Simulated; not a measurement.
# Phonons of PtS2 (P-3m1) against volume

Wanted: Grüneisen parameters and pressure coefficients of the modes of PtS2 (P-3m1).

Method: DFT PBEsol+D3(BJ), scalar-relativistic, plane waves, PAW; PAW set soft_1.

### 1. Starting point

It takes space group P-3m1 (No. 164, trigonal). The conventional cell has a = 3.543 Å, b = 3.543 Å, c = 5.039 Å, α = 90.00°, β = 90.00°, γ = 120.00°. Nearest to S lie 3 Pt at 2.34 Å. Nearest to Pt lie 6 S at 2.34 Å. Farther neighbours and most contacts between anions are not listed.

Structure file:

```cif
data_structure
_symmetry_space_group_name_H-M 'P 1'
_symmetry_Int_Tables_number 1
_cell_length_a 3.5432
_cell_length_b 3.5432
_cell_length_c 5.0388
_cell_angle_alpha 90.000
_cell_angle_beta 90.000
_cell_angle_gamma 120.000
_cell_volume 54.78
loop_
_atom_site_label
_atom_site_type_symbol
_atom_site_fract_x
_atom_site_fract_y
_atom_site_fract_z
_atom_site_occupancy
S1 S 0.33333 0.66667 0.22700 1
S2 S 0.66667 0.33333 0.77300 1
Pt3 Pt 0.00000 0.00000 0.00000 1
```

### 2. A rough relaxation first

The start is far from rest, so a relaxation with loose tolerances brings it close first.

input.yaml reads:

```yaml
crystal:
  lattice:
    - [3.5432, 0.0, 0.0]
    - [-1.7716, 3.0685012107, 0.0]
    - [0.0, 0.0, 5.0388]
  atoms:
    - { symbol: S, position: [0.33333333, 0.66666667, 0.227] }
    - { symbol: S, position: [0.66666667, 0.33333333, 0.773] }
    - { symbol: Pt, position: [0.0, 0.0, 0.0] }
kpoints:
  mp_grid: { grid: [6, 6, 4] }
hamiltonian:
  xc: pbesol
  dispersion: d3bj
  pseudopotentials: { kind: paw, paw: { folder: soft_1 }, xc_functional: pbe }
scf:
  occupations: { method: gaussian, width: 0.1 }
output:
  forces: true
  stress: true
  eigenvalues: true
relax:
  adjacent_minimum: "off"
  f_tol: 0.05
  max_steps: 80
  cell: { stress_tol: 0.5 }
```

On the command line:

```sh
$ dft run input.yaml --threads 4 --pin off --max-ram 10240MiB --backend cpu --events-out ev --progress --plain --runs-dir out
```

Numbers of over 12 decimals in the logs are rounded to 6 here.

What it wrote:

```text
The last accepted step is kept in <dir> (removed where the run ends without a failure and the disk answers)
Engine: dft, x86_64-unknown-linux-gnu
Pseudopotentials: kind: paw
Pseudopotential: S, paw, valence charge 6, recommended cutoff 420 eV (normal), soft_1/S.paw
Pseudopotential: Pt, paw, valence charge 18, recommended cutoff 420 eV (normal), soft_1/Pt.paw
Functional definition: PBEsol
[...]
cell:  # Å, volume = 48.8137 Å³
    - [3.561966, 0, 2.964364185835467e-17]
    - [-1.780983, 3.084753, -1.4821820929177334e-17]
    - [4.2156350924477966e-17, 0, 4.442547]
  atoms:
    - { symbol: S, position: [0.333333, 0.666667, 0.267222] }
    - { symbol: S, position: [0.666667, 0.333333, 0.732778] }
    - { symbol: Pt, position: [0, 0, 4.590308475501592e-19] }
[key lines of the parts left out:]
SCF converged after 5 iterations
Free energy (F): -14157.627520 eV
Fermi energy:    13.453275 eV
P = ⅓ Tr σ = -0.3688 GPa (-3.688 kbar)
```

Run time: 1.9 s. Hardware: 4 threads of INTEL XEON PLATINUM 8581C at 2.10GHz (Emerald Rapids), shared host; peak memory 0.41 GiB.

The steps of the relaxation:

```tsv
step	energy less that of the first step (eV)	largest force component (eV/Å)	pressure (GPa)	volume (Å³)
1	0.0000	0.9672	3.14	54.78
2	-0.1210	0.1216	0.23	50.73
3	-0.1647	0.1210	-0.51	49.41
4	-0.1706	0.1142	0.25	47.66
5	-0.1755	0.0127	-0.36	48.81
6*	-0.1742	0.0130	-0.37	48.81
```

Relaxation steps marked * repeat the geometry before them on a plane-wave basis chosen anew for their cell, so energy and pressure can jump there.

The run keeps the 12 symmetry operations that it works with, so distortions that break them were not tested.

```tsv
conventional cell, symmetrised	before	after	change
a (Å)	3.543	3.562	+0.5 %
b (Å)	3.543	3.562	+0.5 %
c (Å)	5.039	4.443	-11.8 %
volume (Å³/atom)	18.26	16.27	-10.9 %
```

The atoms that moved most (Å, as changes of fractional coordinates times the final cell):

```tsv
atom	dx	dy	dz	length
S2	0.000	0.000	-0.179	0.179
S1	0.000	0.000	0.179	0.179
```

Final coordinates:

```cif
data_structure
_symmetry_space_group_name_H-M 'P 1'
_symmetry_Int_Tables_number 1
_cell_length_a 3.5620
_cell_length_b 3.5620
_cell_length_c 4.4425
_cell_angle_alpha 90.000
_cell_angle_beta 90.000
_cell_angle_gamma 120.000
_cell_volume 48.81
loop_
_atom_site_label
_atom_site_type_symbol
_atom_site_fract_x
_atom_site_fract_y
_atom_site_fract_z
_atom_site_occupancy
S1 S 0.33333 0.66667 0.26722 1
S2 S 0.66667 0.33333 0.73278 1
Pt3 Pt 0.00000 0.00000 0.00000 1
```

This step gave:

- pressure: -0.3688 GPa
- volume per atom: 16.27 Å³
- gap on the k-mesh: 0 eV

In this step the volume went from 18.26 to 16.27 Å³/atom.

### 3. Relaxation

The cell and atoms are relaxed, since residual forces and stress would shift the frequencies.

input.yaml, the sections that differ from step 2:

```yaml
crystal:
  lattice:
    - [3.5619657495, 0.0, 0.0]
    - [-1.7809828747, 3.0847528265, 0.0]
    - [0.0, 0.0, 4.4425471678]
  atoms:
    - { symbol: S, position: [0.3333333333, 0.6666666667, 0.2672220004] }
    - { symbol: S, position: [0.6666666667, 0.3333333333, 0.7327779996] }
    - { symbol: Pt, position: [0.0, 0.0, 0.0] }
kpoints:
  mp_grid: { grid: [15, 15, 10] }
relax:
  adjacent_minimum: "off"
  f_tol: 0.005
  max_steps: 80
  cell: { stress_tol: 0.05 }
# hamiltonian, scf, output: as in step 2
```

What it wrote:

```text
[...]
Crystal: 3 atoms, lattice volume = 48.814 Å³
Basis set: ecut = 420 eV, 933 PW (Γ), exchange–correlation on 48×48×60 points (8 copies of the dense FFT grid, shifted against one another)
Bands: 19, of which v1, the nominal top of the filled ones, is band 15 counted from 1 (14 counted from 0)
Symmetry: 12 space group operations
[...]
k-points: 238 of 2250
[...]
--- Relaxed structure (5 steps of the walk, 4 accepted, 1 SCFs on fresh bases) ---
[...]
cell:  # Å, volume = 48.0995 Å³
    - [3.558855, -2.8842181742586027e-11, 0]
    - [-1.779428, 3.082059, 0]
    - [0, 0, 4.385196]
  atoms:
    - { symbol: S, position: [0.333333, 0.666667, 0.271273] }
    - { symbol: S, position: [0.666667, 0.333333, 0.728727] }
    - { symbol: Pt, position: [0, 0, 0.0] }
[key lines of the parts left out:]
SCF converged after 5 iterations
Free energy (F): -14157.645003 eV
Fermi energy:    13.731249 eV
P = ⅓ Tr σ = 0.0055 GPa (0.055 kbar)
```

Elapsed: 9.4 s, on 4 threads; peak memory 0.57 GiB; 35 s of CPU time.

Relaxation path:

```tsv
step	energy less that of the first step (eV)	largest force component (eV/Å)	pressure (GPa)	volume (Å³)
1	0.0000	0.0673	-0.54	48.81
2	-0.0026	0.0016	0.08	48.20
3	-0.0030	0.0071	0.00	48.09
4	-0.0030	0.0065	0.11	48.07
5	-0.0030	0.0017	0.00	48.10
6*	-0.0028	0.0017	0.01	48.10
```

Relaxation steps marked * repeat the geometry before them on a plane-wave basis chosen anew for their cell, so energy and pressure can jump there. Relaxation step 4 was tried and not accepted.

Forces are held to the 12 operations that the run works with; a distortion that breaks them can't arise in this run.

```tsv
conventional cell, symmetrised	before	after	change
a (Å)	3.562	3.559	-0.1 %
b (Å)	3.562	3.559	-0.1 %
c (Å)	4.443	4.385	-1.3 %
volume (Å³/atom)	16.27	16.03	-1.5 %
```

The atoms that moved most (Å, as changes of fractional coordinates times the final cell):

```tsv
atom	dx	dy	dz	length
S2	0.000	0.000	-0.018	0.018
S1	0.000	0.000	0.018	0.018
```

The relaxed structure:

```xyz
3
Lattice="3.5589 0.0000 0.0000 -1.7794 3.0821 0.0000 0.0000 0.0000 4.3852" Properties=species:S:1:pos:R:3 pbc="T T T"
S     0.0000    2.0547    1.1896
S     1.7794    1.0274    3.1956
Pt    0.0000    0.0000    0.0000
```

Numbers from this step:

```
pressure        : 0.005478 GPa
volume per atom : 16.03 Å³
```

In this step the volume went from 16.27 to 16.03 Å³/atom.

### 4. Tight relaxation

Phonons need small forces and stress, so the relaxation is finished with tight tolerances on 15×15×12 k points.

input.yaml, the sections that differ from step 3:

```yaml
crystal:
  lattice:
    - [3.5588550578, 0.0, 0.0]
    - [-1.7794275289, 3.0820588885, 0.0]
    - [0.0, 0.0, 4.3851962121]
  atoms:
    - { symbol: S, position: [0.3333333333, 0.6666666667, 0.2712725832] }
    - { symbol: S, position: [0.6666666667, 0.3333333333, 0.7287274168] }
    - { symbol: Pt, position: [0.0, 0.0, 0.0] }
kpoints:
  mp_grid: { grid: [15, 15, 12] }
scf:
  occupations: { method: methfessel_paxton, width: 0.2 }
relax:
  adjacent_minimum: "off"
  f_tol: 0.001
  max_steps: 60
  cell: { stress_tol: 0.01 }
# hamiltonian, output: as in step 3
```

What it wrote:

```text
[...]
Crystal: 3 atoms, lattice volume = 48.099 Å³
Basis set: ecut = 420 eV, 921 PW (Γ), exchange–correlation on 48×48×60 points (8 copies of the dense FFT grid, shifted against one another)
Bands: 19, of which v1, the nominal top of the filled ones, is band 15 counted from 1 (14 counted from 0)
Symmetry: 12 space group operations
[...]
k-points: 284 of 2700
[...]
k-point 283: bands = [... 11 lower, 8.9832, 9.8835, 11.0692, 11.0692, 16.1905, 16.1905, 20.7826, 20.9388]
--- Relaxed structure (3 steps of the walk, 3 accepted, 1 SCFs on fresh bases) ---
[...]
cell:  # Å, volume = 48.0944 Å³
    - [3.559439, 0, 0]
    - [-1.779719, 3.082564, 0]
    - [0, 0, 4.383301]
  atoms:
    - { symbol: S, position: [0.333333, 0.666667, 0.271235] }
    - { symbol: S, position: [0.666667, 0.333333, 0.728765] }
    - { symbol: Pt, position: [0, 0, 0] }
[key lines of the parts left out:]
SCF converged after 7 iterations
Free energy (F): -14157.643752 eV
Fermi energy:    13.755569 eV
P = ⅓ Tr σ = 0.0001 GPa (0.001 kbar)
```

It took 7.8 s on 4 threads; peak memory 0.59 GiB.

Little changed from the start: no atom moved by 0.005 Å and no cell edge by 0.1 %.

This step gave:

* pressure: 6.30e-5 GPa

The largest force component left is 0.43 meV/Å and the pressure is 0.000 GPa, within the tolerances set. The cell now holds 16.03 Å³/atom.

### 5. Zone-centre response at rest

Phonons follow from the second derivative of the energy, found here by linear response.

The modes at rest are the reference of the series.

input.yaml, the sections that differ from step 4:

```yaml
crystal:
  lattice:
    - [3.5594388023, 0.0, 0.0]
    - [-1.7797194012, 3.082564426, 0.0]
    - [0.0, 0.0, 4.3833006473]
  atoms:
    - { symbol: S, position: [0.3333333333, 0.6666666667, 0.2712345723] }
    - { symbol: S, position: [0.6666666667, 0.3333333333, 0.7287654277] }
    - { symbol: Pt, position: [0.0, 0.0, 0.0] }
output:
  eigenvalues: true
phonons:
  method: dfpt
# kpoints, hamiltonian, scf: as in step 4
# relax: removed
```

What it wrote:

```text
[...]
Crystal: 3 atoms, lattice volume = 48.094 Å³
Basis set: ecut = 420 eV, 921 PW (Γ), exchange–correlation on 48×48×60 points (8 copies of the dense FFT grid, shifted against one another)
Bands: 19, of which v1, the nominal top of the filled ones, is band 15 counted from 1 (14 counted from 0)
Symmetry: 12 space group operations
k-points: 728 of 2700 (irreducible under 2 space group operations, time reversal used)
[...]
SCF iter   1: F=—  HF=-14158.175638 eV  |F-HF|=—  |Δ(HF+E_count)|=         —  Δρ=7.92e-2  dr2=2.55e0  ethr=3.10e-3  ⟨swp⟩=6.3  Hψ=73949  notcnv=0
[...]
SCF iter  10: F=-14157.643752 eV  HF=-14157.643752 eV  |F-HF|=0.00e0  |Δ(HF+E_count)|=  7.46e-11  S|Δr|=    0.00e0  Δρ=1.14e-7  dr2=8.58e-12  ethr=1.00e-12  ⟨swp⟩=5.9  Hψ=77452  notcnv=0
SCF 1 converged in 10 iterations: F = -14157.643752 eV  dr2 = 8.58e-12
[...]
DFPT response loops at Γ: preconditioner auto → Kerker (q_TF=auto, 2.522 Å⁻¹) (partly filled bands, converged f_vac=0.000); β = 1.00, the filter's whole step (`scf.mixing.beta` (0.50) is not read by the response loops under this deck's `scf.mixing.preconditioner`; to damp them name `kerker` or `kerker_dos`, under which they read `scf.mixing.beta`, and type it under 1.00, their step now; both keys bind the ground state too); Broyden in place of MSR1
SCF converged after 10 iterations
[...]
Free energy (F): -14157.643752 eV
[...]
Internal energy: -14157.645478 eV  (E = F + TS)
E sigma→0 (E₀):  -14157.644183 eV
Entropy (-TS):   0.001726 eV (0.575 meV/atom)
Fermi energy:    13.755568 eV
[...]
--- Band table (eV; the first three rows and the last of 728) ---
  k-point 0: bands = [... 11 lower, 11.2433, 12.1327, 12.1327, 14.1725, 14.5938, 14.5938, 16.7107, 18.9625]
  k-point 1: bands = [... 11 lower, 11.2279, 12.0621, 12.0621, 13.9995, 14.7038, 14.7038, 16.8202, 19.1294]
  k-point 2: bands = [... 11 lower, 11.1741, 11.8860, 11.8860, 13.5653, 14.9960, 14.9960, 17.1402, 19.5469]
  k-point 727: bands = [... 11 lower, 10.0810, 10.3102, 10.8226, 12.4805, 14.7039, 14.9584, 18.4714, 20.8250]
--- Phonons (Γ-DFPT): 4 representative perturbations + reference, on 728 of 2700 k-points (Σ response iterations 12) ---
  k mesh reduced under 2 symmetry operations, with k and −k counted as one. Each operation leaves every solved perturbation unchanged. A smaller set is not used because it would not reduce the number of displacements times k-points to solve
  ASR residual: 6.615e-5 → 0.000e0 eV/Å²; symmetrization residual: 2.327e-6 eV/Å²
  pairwise dispersion correction: d3bj (s6 = 1.0, s8 = 2.9491, a1 = 0.4466, a2_bohr = 6.1742), with the weights of each atom's references fixed at the reference crystal's, and the forces and stress that the weights' published response gives there kept as a pressure on the atom's counted neighbours (hamiltonian.dispersion)
  ASR residual per site (eV/Å²): 2.02e-5 2.02e-5 6.61e-5
  Γ frequencies (cm⁻¹): 0.00 0.00 0.00 299.59 299.59 318.35 318.35 325.73 349.33
  non-analytic LO–TO correction: not included (Born effective charges unavailable; polar crystals: no LO–TO splitting at Γ)
```

Wall time 37 s (4 threads); peak memory 2 GiB.

This step gave:

- sum-rule residual before enforcement: 6.61e-5 eV/Å²
- point group: -3m
- highest optical mode at the zone centre (no LO-TO term): 349.3 cm⁻¹
- lowest optical zone-centre mode: 299.6 cm⁻¹

Patterns of degenerate modes are one choice out of their space. The modes at Γ (shares of kinetic energy by element, %):

```tsv
mode	frequency (cm⁻¹)	symmetry	S %	Pt %
1	0.0	acoustic	25	75
2	0.0	acoustic	25	75
3	0.0	acoustic	25	75
4	299.6	Eg	100	0
5	299.6	Eg	100	0
6	318.4	Eu	75	25
7	318.4	Eu	75	25
8	325.7	A2u	75	25
9	349.3	A1g	100	0
```

Displacements in mode 5 (299.6 cm⁻¹), the largest set to 1:
```
S1   1.00 -0.11  0.00
S2  -1.00  0.11  0.00
Pt3  0.00  0.00  0.00
```

Displacements in mode 6 (318.4 cm⁻¹), the largest set to 1:
```
S1   1.00  0.31  0.00
S2   1.00  0.31  0.00
Pt3 -0.33 -0.10  0.00
```

Before it was imposed, the acoustic sum rule was missed by 6.6e-5 eV/Å². Small misses are needed for a sound result but don't prove that mesh and cutoff are converged. The lowest optical mode is real, 300 cm⁻¹.

### 6. Relaxation of a member: 1.06 times the volume at rest

The cell is set to 1.06 times the volume at rest, and shape and atoms relax at that volume.

input.yaml, the sections that differ from step 5:

```yaml
crystal:
  lattice:
    - [3.593580714, 0.0, 0.0]
    - [-1.796790357, 3.1121321889, 0.0]
    - [0.0, 0.0, 4.5584309248]
  atoms:
    - { symbol: S, position: [0.3333333333, 0.6666666667, 0.2631534398] }
    - { symbol: S, position: [0.6666666667, 0.3333333333, 0.7368465602] }
    - { symbol: Pt, position: [0.0, 0.0, 0.0] }
output:
  forces: true
  stress: true
  eigenvalues: true
relax:
  adjacent_minimum: "off"
  f_tol: 0.001
  max_steps: 60
  cell: { stress_tol: 0.01, fix: [volume] }
# kpoints, hamiltonian, scf: as in step 5
# phonons: removed
```

What it wrote:

```text
[...]
Crystal: 3 atoms, lattice volume = 50.980 Å³
Basis set: ecut = 420 eV, 999 PW (Γ), exchange–correlation on 50×50×64 points (8 copies of the dense FFT grid, shifted against one another)
Bands: 19, of which v1, the nominal top of the filled ones, is band 15 counted from 1 (14 counted from 0)
Symmetry: 12 space group operations
[...]
k-points: 284 of 2700
[...]
--- Relaxed structure (4 steps of the walk, 4 accepted, 1 SCFs on fresh bases) ---
[...]
cell:  # Å, volume = 50.9801 Å³
    - [3.573050, 0, 1.5283495772967866e-18]
    - [-1.786525, 3.094352, -7.64174788648444e-19]
    - [1.938700291295413e-18, 0, 4.610968]
  atoms:
    - { symbol: S, position: [0.333333, 0.666667, 0.258827] }
    - { symbol: S, position: [0.666667, 0.333333, 0.741173] }
    - { symbol: Pt, position: [0, 0, 0] }
[key lines of the parts left out:]
SCF converged after 7 iterations
Free energy (F): -14157.612244 eV
Fermi energy:    12.675219 eV
P = ⅓ Tr σ = -2.9928 GPa (-29.928 kbar)
```

Run time: 10 s. Hardware: 4 threads; peak memory 0.61 GiB.

Step by step:

```tsv
step	energy less that of the first step (eV)	largest force component (eV/Å)	pressure (GPa)	volume (Å³)
1	0.0000	0.2210	-5.18	50.98
2	-0.0064	0.0062	-3.20	50.98
3	-0.0066	0.0037	-2.99	50.98
4	-0.0066	0.0001	-2.99	50.98
5*	-0.0066	0.0002	-2.99	50.98
```

Relaxation steps marked * repeat the geometry before them on a plane-wave basis chosen anew for their cell, so energy and pressure can jump there.

The run keeps the 12 symmetry operations that it works with, so distortions that break them were not tested.

```tsv
conventional cell, symmetrised	before	after	change
a (Å)	3.594	3.573	-0.6 %
b (Å)	3.594	3.573	-0.6 %
c (Å)	4.558	4.611	+1.2 %
volume (Å³/atom)	16.99	16.99	+0.0 %
```

The atoms that moved most (Å, as changes of fractional coordinates times the final cell):

```tsv
atom	dx	dy	dz	length
S1	0.000	0.000	-0.020	0.020
S2	0.000	0.000	0.020	0.020
```

Final coordinates:

```xyz
3
Lattice="3.5730 0.0000 0.0000 -1.7865 3.0944 0.0000 0.0000 0.0000 4.6110" Properties=species:S:1:pos:R:3 pbc="T T T"
S     0.0000    2.0629    1.1934
S     1.7865    1.0315    3.4175
Pt    0.0000    0.0000    0.0000
```

This step gave:

```yaml
pressure: -2.993 GPa
volume_per_atom: 16.99 Å³
```

The largest force component left is 0.19 meV/Å, at a pressure of -2.99 GPa.

### 7. Modes of this member: 1.06 times the volume at rest

The zone-centre modes follow for 1.06 times the volume at rest.

input.yaml, the sections that differ from step 6:

```yaml
crystal:
  lattice:
    - [3.5730496891, 0.0, 0.0]
    - [-1.7865248446, 3.0943517997, 0.0]
    - [0.0, 0.0, 4.6109676386]
  atoms:
    - { symbol: S, position: [0.3333333333, 0.6666666667, 0.2588272791] }
    - { symbol: S, position: [0.6666666667, 0.3333333333, 0.7411727209] }
    - { symbol: Pt, position: [0.0, 0.0, 0.0] }
output:
  eigenvalues: true
phonons:
  method: dfpt
# kpoints, hamiltonian, scf: as in step 6
# relax: removed
```

What it wrote:

```text
[...]
Crystal: 3 atoms, lattice volume = 50.980 Å³
Basis set: ecut = 420 eV, 981 PW (Γ), exchange–correlation on 48×48×64 points (8 copies of the dense FFT grid, shifted against one another)
Bands: 19, of which v1, the nominal top of the filled ones, is band 15 counted from 1 (14 counted from 0)
Symmetry: 12 space group operations
k-points: 728 of 2700 (irreducible under 2 space group operations, time reversal used)
[...]
SCF iter   1: F=—  HF=-14158.177303 eV  |F-HF|=—  |Δ(HF+E_count)|=         —  Δρ=7.87e-2  dr2=2.71e0  ethr=3.10e-3  ⟨swp⟩=6.3  Hψ=74638  notcnv=0
[...]
SCF iter  10: F=-14157.612244 eV  HF=-14157.612244 eV  |F-HF|=5.46e-12  |Δ(HF+E_count)|=  1.82e-11  S|Δr|=    0.00e0  Δρ=3.82e-8  dr2=5.74e-13  ethr=1.00e-12  ⟨swp⟩=6.9  Hψ=68696  notcnv=0
SCF 1 converged in 10 iterations: F = -14157.612244 eV  dr2 = 5.74e-13
[...]
SCF converged after 10 iterations
[...]
Free energy (F): -14157.612244 eV
[...]
Internal energy: -14157.614756 eV  (E = F + TS)
E sigma→0 (E₀):  -14157.612872 eV
Entropy (-TS):   0.002512 eV (0.837 meV/atom)
Fermi energy:    12.675218 eV
[...]
--- Band table (eV; the first three rows and the last of 728) ---
  k-point 0: bands = [... 11 lower, 10.1661, 11.0426, 11.0426, 12.7677, 13.8189, 13.8189, 16.0144, 17.6358]
  k-point 1: bands = [... 11 lower, 10.1491, 10.9988, 10.9988, 12.6238, 13.8941, 13.8941, 16.0955, 17.7857]
  k-point 2: bands = [... 11 lower, 10.0902, 10.8857, 10.8857, 12.2596, 14.0985, 14.0985, 16.3360, 18.1667]
  k-point 727: bands = [... 11 lower, 9.0376, 9.2735, 9.7927, 11.3552, 13.4114, 13.7970, 17.4594, 19.7775]
[...]
ASR residual: 3.642e-5 → 0.000e0 eV/Å²; symmetrization residual: 1.512e-5 eV/Å²
[...]
ASR residual per site (eV/Å²): 7.03e-6 7.03e-6 3.64e-5
  Γ frequencies (cm⁻¹): 0.00 0.00 0.00 296.26 296.26 307.19 307.19 322.14 329.06
[...]
```

Wall time 39 s (4 threads); peak memory 2.1 GiB; 2.4 min of CPU time.

This step gave:

```
sum-rule residual before enforcement                    : 3.64e-5 eV/Å²
highest optical mode at the zone centre (no LO-TO term) : 329.1 cm⁻¹
lowest optical zone-centre mode                         : 296.3 cm⁻¹
```

Patterns of degenerate modes are one choice out of their space. Modes at Γ, with each element's share of the kinetic energy:

```tsv
mode	frequency (cm⁻¹)	symmetry	S %	Pt %
1	0.0	acoustic	25	75
2	0.0	acoustic	25	75
3	0.0	acoustic	25	75
4	296.3	Eg	100	0
5	296.3	Eg	100	0
6	307.2	Eu	75	25
7	307.2	Eu	75	25
8	322.1	A2u	75	25
9	329.1	A1g	100	0
```

The lowest optical mode is real, 296 cm⁻¹, and the highest lies at 329.1 cm⁻¹.

Between step 5 and this run (volume ratio 1.06) the value for the highest optical mode at the zone centre (no LO-TO term) moves from 349 cm⁻¹ to 329 cm⁻¹ (-6 %).

(Continued in part 2 of 2.)

[Logs are printed without paths, hosts, clocks, repeated set-up lines and the standing remarks that a program may print on its own settings, such as how far it seeks lower states.]

[Hosts, paths, dates, database ids (printed as entryN), source tags and the programs' standing remarks are cut or masked in the printed files.]
